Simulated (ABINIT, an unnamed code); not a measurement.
**Quasiparticle gap of Ga2O3 (C2/m) in ABINIT**

Wanted: ground state, empty states, screening and self-energy for Ga2O3 (C2/m).

Calculated with ABINIT 10.8.3; PBE and many-body steps on it, plane waves.

**The experiments to reproduce.**

- Gap 5.04 eV: direct optical gap from Tauc plot; UV-vis transmittance; 300 K; film (two-step MBE film, (-201) oriented) on c-sapphire (“Structural and surface characterizations of 2D β-In2Se3/3D β-Ga2O3 heterostructures grown on c-Sapphire substrates by molecular beam epitaxy”, 2024, pmc:10907755).

- Gap 4.88 eV: optical direct gap from Tauc plot; optical transmission, Tauc plot; film (as-deposited 50 nm PLD film, (-201) oriented) on c-plane sapphire (“beta-phase (AlxGa1-x)2O3 thin film with Al composition more than 70%”, 2020, arxiv:2005.05799).

- Gap 4.5 eV: optical absorption edge from ellipsometry; spectroscopic ellipsometry; film (oxidised 75 nm GaSe layer, annealed at 800 C in oxygen) on Al2O3 (“Thin Ga2O3 Layers by Thermal Oxidation of van der Waals GaSe Nanostructures for Ultraviolet Photon Sensing”, 2024, pmc:11320379).

- Gap 4.96 eV: direct optical gap from Tauc plot, film annealed at 800 C; UV-Vis transmission and reflection, Tauc plot; film (80 nm PE-ALD film on sapphire, annealed in O2 at 800 C for 15 min) on sapphire (“Investigation of Ga2O3-Based Deep Ultraviolet Photodetectors Using Plasma-Enhanced Atomic Layer Deposition System”, 2020, pmc:7662978).

- Gap 4.91 eV: direct optical gap from Tauc plot, O2-annealed; optical transmittance, Tauc extrapolation; film (RF-sputtered polycrystalline film, 120 nm, annealed at 800 C for 40 min in O2) on 4H-SiC (“Influence of Annealing Atmosphere on the Characteristics of Ga2O3/4H-SiC n-n Heterojunction Diodes”, 2020, pmc:7013600).

This is a selection; 6 further reports are not listed.

## (1) Set-up

Symmetry: C2/m, No. 12, monoclinic system. The conventional cell has a = 12.214 Å, b = 3.037 Å, c = 5.798 Å, α = 90.00°, β = 103.83°, γ = 90.00°. Nearest to Ga lie 4 O at 1.83 to 1.86 Å. Ga has 6 O at 1.94 to 2.07 Å nearest. Nearest to O lie 3 Ga at 1.83 to 1.94 Å. O has 4 Ga at 1.86 to 2.07 Å nearest. O has 3 Ga at 1.83 to 1.94 Å nearest. Farther neighbours and most contacts between anions are not listed.

The cell and positions come from the Crystallography Open Database and are kept as given unless a step says otherwise.

## (2) Ground state

This step: ABINIT 10.8.3; DFT, PBE, plane waves, norm-conserving pseudopotentials.

The ground-state density comes first.

run.abi reads:

```
acell 3*1.0 Angstrom
rprim 
  6.107000000000 -1.518550000000 0.000000000000
  6.107000000000 1.518550000000 0.000000000000
  -1.385988895900 0.000000000000 5.630008738000
ntypat 2
znucl 31 8
natom 10
typat 1 1 1 1 2 2 2 2 2 2
xred 
  0.090500000000 0.090500000000 0.794600000000
  0.909500000000 0.909500000000 0.205400000000
  0.658660000000 0.658660000000 0.314020000000
  0.341340000000 0.341340000000 0.685980000000
  0.164500000000 0.164500000000 0.109800000000
  0.835500000000 0.835500000000 0.890200000000
  0.173300000000 0.173300000000 0.563200000000
  0.826700000000 0.826700000000 0.436800000000
  0.495900000000 0.495900000000 0.256600000000
  0.504100000000 0.504100000000 0.743400000000
pp_dirpath "pseudos"
pseudos "Ga.upf, O.upf"
ecut 45
ngkpt 6 6 4
nshiftk 1
shiftk 0 0 0
kptopt 1
chksymbreak 0
nband 69
occopt 1
tolvrs 1e-08
nstep 60
prtwf 0
optforces 0
optstress 0
indata_prefix "in"
outdata_prefix "out"
tmpdata_prefix "tmp"
```

The run is started by

```console
$ OMP_NUM_THREADS=1 mpirun -n 4 abinit run.abi > log
```

Numbers of over 12 decimals in the logs are rounded to 6 here.

Output:

```text
.Version 10.8.3 of ABINIT. v10.8.2 released Aug 2026.

 Symmetries : space group C2/m (# 12); Bravais mC (1-face-center monocl.)
================================================================================
 Values of the parameters that define the memory need of the present run
     intxc =       0    ionmov =       0      iscf =       7    lmnmax =       6
     lnmax =       6     mgfft =      72  mpssoang =       3    mqgrid =    3213
     natom =      10  nloc_mem =       1    nspden =       1   nspinor =       1
    nsppol =       1      nsym =       4    n1xccc =    2501    ntypat =       2
    occopt =       1   xclevel =       2
-    mband =          69        mffmem =           1         mkmem =          12
       mpw =       10199          nfft =      373248          nkpt =          47
================================================================================
  Rough estimation (10% accuracy) of disk space for files :
================================================================================

--------------------------------------------------------------------------------
------------- Echo of variables that govern the present computation ------------
--------------------------------------------------------------------------------
 -outvars: echo values of preprocessed input variables --------
            acell      1.8897261259E+00  1.8897261259E+00  1.8897261259E+00 Bohr

      chksymbreak           0
             ecut      4.50000000E+01 Hartree
-          fftalg         312

              ixc     -101130
              kpt      0.00000000E+00  0.00000000E+00  0.00000000E+00
                       1.66666667E-01  0.00000000E+00  0.00000000E+00
                       3.33333333E-01  0.00000000E+00  0.00000000E+00
                       5.00000000E-01  0.00000000E+00  0.00000000E+00
                       1.66666667E-01  1.66666667E-01  0.00000000E+00
                       3.33333333E-01  1.66666667E-01  0.00000000E+00
                       5.00000000E-01  1.66666667E-01  0.00000000E+00
                      -3.33333333E-01  1.66666667E-01  0.00000000E+00
                      -1.66666667E-01  1.66666667E-01  0.00000000E+00
   [... 36 further rows ...]
                      -3.33333333E-01  3.33333333E-01  5.00000000E-01
                       5.00000000E-01  5.00000000E-01  5.00000000E-01
         kptrlatt        6    0    0      0    6    0      0    0    4
          kptrlen      3.44357233E+01
P           mkmem          12
            natom          10
            nband          69
            ngfft          72      72      72
             nkpt          47
            nstep          60
             nsym           4
           ntypat           2
              occ      2.000000  2.000000  2.000000  2.000000  2.000000  2.000000
                       2.000000  2.000000  2.000000  2.000000  2.000000  2.000000
                       2.000000  2.000000  2.000000  2.000000  2.000000  2.000000
                       2.000000  2.000000  2.000000  2.000000  2.000000  2.000000
                       2.000000  2.000000  2.000000  2.000000  2.000000  2.000000
                       2.000000  2.000000  2.000000  2.000000  2.000000  2.000000
                       2.000000  2.000000  2.000000  2.000000  2.000000  2.000000
                       2.000000  2.000000  2.000000  2.000000  2.000000  2.000000
                       2.000000  2.000000  2.000000  2.000000  2.000000  2.000000
                       2.000000  2.000000  2.000000  2.000000  2.000000  2.000000
                       0.000000  0.000000  0.000000  0.000000  0.000000  0.000000
[...]
optforces           0
        optstress           0
            prtwf           0
            rprim      6.1070000000E+00 -1.5185500000E+00  0.0000000000E+00
[...]
spgroup          12

           tolvrs      1.00000000E-08

             xred      9.0500000000E-02  9.0500000000E-02  7.9460000000E-01
[...]
znucl       31.00000    8.00000

================================================================================

 chkinp: Checking input parameters for consistency.

================================================================================
== DATASET  1 ==================================================================
-   mpi_nproc: 4, omp_nthreads: 1 (-1 if OMP is not activated)

--- !DatasetInfo
iteration_state: {dtset: 1, }
dimensions: {natom: 10, nkpt: 47, mband: 69, nsppol: 1, nspinor: 1, nspden: 1, mpw: 10199, }
cutoff_energies: {ecut:  45.0, pawecutdg:  -1.0, }
electrons: {nelect:   1.20000000E+02, charge:   0.00000000E+00, occopt:   1.00000000E+00, tsmear:   1.00000000E-02, }

 Real(R)+Recip(G) space primitive vectors, cartesian coordinates (Bohr,Bohr^-1):
 R(1)= 11.5405575 -2.8696436  0.0000000  G(1)=  0.0433255 -0.1742377  0.0106658
 R(2)= 11.5405575  2.8696436  0.0000000  G(2)=  0.0433255  0.1742377  0.0106658
 R(3)= -2.6191394  0.0000000 10.6391746  G(3)=  0.0000000  0.0000000  0.0939923
 Unit cell volume ucvol=  7.0468120E+02 bohr^3
 Angles (23,13,12)=  1.03413542E+02  1.03413542E+02  2.79276276E+01 degrees

 getcut: wavevector=  0.0000  0.0000  0.0000  ngfft=  72  72  72
         ecut(hartree)=     45.000   => boxcut(ratio)=   2.00517

--- Pseudopotential description ------------------------------------------------
[...]
================================================================================

--- !BeginCycle
iteration_state: {dtset: 1, }
solver: {iscf: 7, nstep: 60, nline: 4, wfoptalg: 0, }
tolerances: {tolvrs: 1.00E-08, }

     iter   Etot(hartree)      deltaE(h)  residm     vres2
 ETOT  1  -1085.0113079487    -1.085E+03 5.748E-01 1.542E+04
 ETOT  2  -1089.6490543671    -4.638E+00 1.014E-01 2.747E+04
 ETOT  3  -1092.8027446109    -3.154E+00 4.787E-02 1.236E+03
 ETOT  4  -1092.8531457205    -5.040E-02 3.071E-02 8.293E+02
 ETOT  5  -1092.8993524905    -4.621E-02 1.126E-02 2.224E+02
 ETOT  6  -1092.9186783946    -1.933E-02 5.958E-03 1.456E+01
 ETOT  7  -1092.9196434038    -9.650E-04 1.737E-03 3.587E+00
 ETOT  8  -1092.9198991258    -2.557E-04 6.506E-04 4.444E-01
 ETOT  9  -1092.9199385696    -3.944E-05 1.833E-04 8.564E-03
 ETOT 10  -1092.9199393844    -8.148E-07 1.754E-04 2.650E-03
 ETOT 11  -1092.9199395102    -1.258E-07 9.237E-05 6.648E-05
 ETOT 12  -1092.9199395144    -4.203E-09 1.151E-04 2.595E-05
 ETOT 13  -1092.9199395158    -1.397E-09 5.551E-05 1.865E-06
 ETOT 14  -1092.9199395159    -1.075E-10 7.451E-05 2.389E-07
 ETOT 15  -1092.9199395159     1.137E-12 3.743E-05 4.260E-08
 ETOT 16  -1092.9199395159     2.251E-11 4.726E-05 8.357E-09

 At SCF step   16       vres2   =  8.36E-09 < tolvrs=  1.00E-08 =>converged.

--- !ResultsGS
iteration_state: {dtset: 1, }
comment   : Summary of ground state results
lattice_vectors:
- [ 11.5405575,  -2.8696436,   0.0000000, ]
- [ 11.5405575,   2.8696436,   0.0000000, ]
- [ -2.6191394,   0.0000000,  10.6391746, ]
lattice_lengths: [  11.89199,   11.89199,   10.95682, ]
lattice_angles: [103.414, 103.414,  27.928, ] # degrees, (23, 13, 12)
lattice_volume:   7.0468120E+02
convergence: {deltae:  2.251E-11, res2:  8.357E-09, residm:  4.726E-05, diffor:  0.000E+00, }
etotal    :  -1.09291994E+03
entropy   :   0.00000000E+00
fermie    :   1.89471188E-01
cartesian_stress_tensor: null
pressure_GPa: null
xred      :
- [  9.0500E-02,   9.0500E-02,   7.9460E-01, Ga]
- [  9.0950E-01,   9.0950E-01,   2.0540E-01, Ga]
- [  6.5866E-01,   6.5866E-01,   3.1402E-01, Ga]
- [  3.4134E-01,   3.4134E-01,   6.8598E-01, Ga]
- [  1.6450E-01,   1.6450E-01,   1.0980E-01,  O]
- [  8.3550E-01,   8.3550E-01,   8.9020E-01,  O]
- [  1.7330E-01,   1.7330E-01,   5.6320E-01,  O]
- [  8.2670E-01,   8.2670E-01,   4.3680E-01,  O]
- [  4.9590E-01,   4.9590E-01,   2.5660E-01,  O]
- [  5.0410E-01,   5.0410E-01,   7.4340E-01,  O]
cartesian_forces: null
force_length_stats: {min: null, max: null, mean: null, }

 Integrated electronic density in atomic spheres:
 ------------------------------------------------
 Atom  Sphere_radius  Integrated_density
[...]
================================================================================

 ----iterations are completed or convergence reached----

 Mean square residual over all n,k,spin=   80.625E-09; max=  47.259E-06
 reduced coordinates (array xred) for   10 atoms
[...]
0.835500000000      0.835500000000      0.890200000000
       0.173300000000      0.173300000000      0.563200000000
       0.826700000000      0.826700000000      0.436800000000
       0.495900000000      0.495900000000      0.256600000000
       0.504100000000      0.504100000000      0.743400000000
 rms dE/dt=  0.0000E+00; max dE/dt=  0.0000E+00; dE/dt below (all hartree)
    1       0.000000000000      0.000000000000      0.000000000000
    2       0.000000000000      0.000000000000      0.000000000000
    3       0.000000000000      0.000000000000      0.000000000000
    4       0.000000000000      0.000000000000      0.000000000000
    5       0.000000000000      0.000000000000      0.000000000000
    6       0.000000000000      0.000000000000      0.000000000000
    7       0.000000000000      0.000000000000      0.000000000000
    8       0.000000000000      0.000000000000      0.000000000000
    9       0.000000000000      0.000000000000      0.000000000000
   10       0.000000000000      0.000000000000      0.000000000000

 cartesian coordinates (angstrom) at end:
[...]
6      8.970990    -0.000000     5.011834
    7      1.336097    -0.000000     3.170821
    8      9.491914     0.000000     2.459188
    9      5.701278    -0.000000     1.444660
   10      5.126733     0.000000     4.185348
 length scales=  1.889726125908  1.889726125908  1.889726125908 bohr
              =  1.000000000000  1.000000000000  1.000000000000 angstroms
 prteigrs : about to open file out_EIG
 Fermi (or HOMO) energy (hartree) =   0.18947   Average Vxc (hartree)=  -0.42978
 Eigenvalues (hartree) for nkpt=  47  k points:
 kpt#   1, nband= 69, wtk=  0.00694, kpt=  0.0000  0.0000  0.0000 (reduced coord)
  -5.01826   -5.01826   -5.01417   -5.01417   -3.20682   -3.20682   -3.20619   -3.20618
  -3.20428   -3.20427   -3.20202   -3.20201   -3.20094   -3.20091   -3.20086   -3.20080
  -0.50489   -0.46264   -0.46139   -0.45704   -0.43937   -0.43913   -0.28966   -0.28845
  -0.28833   -0.28632   -0.28221   -0.28159   -0.28150   -0.28104   -0.27883   -0.27429
  -0.27427   -0.27392   -0.27269   -0.27259   -0.27196   -0.27104   -0.26999   -0.26581
  -0.25997   -0.25815   -0.06776   -0.02787    0.01513    0.03657    0.06029    0.09141
   0.09531    0.10854    0.11707    0.11945    0.12937    0.13127    0.15383    0.16443
   0.16535    0.17224    0.17920    0.18881    0.27995    0.40072    0.43883    0.43991
   0.47769    0.51267    0.53598    0.53958    0.60527
 prteigrs : prtvol=0 or 1, do not print more k-points.

--- !EnergyTerms
iteration_state     : {dtset: 1, }
comment             : Components of total free energy in Hartree
kinetic             :  5.51338380314809E+02
hartree             :  4.25486995564853E+02
xc                  : -1.29139300484344E+02
Ewald energy        : -5.73488384152076E+02
psp_core            :  2.11907401819233E+01
local_psp           : -1.13390036166647E+03
non_local_psp       : -2.54408009274594E+02
total_energy        : -1.09291993951590E+03
total_energy_eV     : -2.97398666101012E+04
band_energy         : -1.30348730509324E+02

== END DATASET(S) ==============================================================
================================================================================

 -outvars: echo values of variables after computation  --------
           etotal     -1.0929199395E+03
            nband          69
             nkpt          47
          spgroup          12
 [... the other variables as echoed above ...]

 Calculation completed.
```

It took 13 min on 4 MPI ranks of Arm Neoverse V2, shared host; peak memory 1.2 GiB; 53 min of CPU time.

This step gave:

```yaml
total_energy: -29739.8666 eV
gap: 2.462 eV
k_of_the_valence_top: 0.5, 0.5, 0.5
k_of_the_conduction_bottom: 0, 0, 0
least_direct_gap: 2.480 eV
```

The gap is indirect, with the least direct gap 0.018 eV higher.

(Continued in part 2 of 3.)

[Paths, hosts, dates, memory and timing lines, banners, echoed tables and standing remarks are left out of the program output.]

[Logs are printed without paths, hosts, clocks, repeated set-up lines and the standing remarks that a program may print on its own settings, such as how far it seeks lower states.]

[Runs of the session that timed out or met a known fault of the program may be left out.]

[Hosts, paths, dates, database ids (printed as entryN), source tags and the programs' standing remarks are cut or masked in the printed files.]

[G0W0 gaps are taken among the corrected bands and points alone; a level outside them can change the order at an edge.]

[Where the unnamed code stands beside ABINIT at settings called matched, ABINIT's density can come from a denser mesh and the files from another edition; pairs whose starting gaps differed by over 0.03 eV were left out, so agreement reads better than it is.]
